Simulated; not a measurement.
System: CdF2 (Fm-3m), space group Fm-3m.

```xyz
3
Lattice="0.0000 2.7407 2.7407 2.7407 0.0000 2.7407 2.7407 2.7407 0.0000" Properties=species:S:1:pos:R:3 pbc="T T T"
Cd    0.0000    0.0000    0.0000
F     1.3704    1.3704    1.3704
F     4.1111    4.1111    4.1111
```

Computed with an electronic-structure code: DFT PBE, scalar-relativistic, plane waves, PAW. Settings: cutoff 420 eV, 8×8×8 k-mesh, fixed occupations.

Question: What does the calculation give for the static dielectric tensor (ions relaxed, fixed cell)?

Cubic symmetry reduces a second-rank tensor to one number. Polar modes add to the electronic screening, so the static value lies above ε∞ (2.86 on average), here by 6.95. The static dielectric tensor (ions relaxed, fixed cell) is isotropic, 9.81.

Static dielectric tensor (ions relaxed, fixed cell):

```
9.81 0.00 0.00
0.00 9.81 0.00
0.00 0.00 9.81
```

The run (DFPT phonons, PBE, CdF2, 3 atoms, k-mesh 8×8×8, cutoff 420 eV) took 9.5 s on 4 threads of Arm Neoverse V2, shared host.

[Logs are printed without paths, hosts, clocks, repeated set-up lines and the standing remarks that a program may print on its own settings, such as how far it seeks lower states.]

[Hosts, paths, dates, database ids (printed as entryN), source tags and the programs' standing remarks are cut or masked in the printed files.]
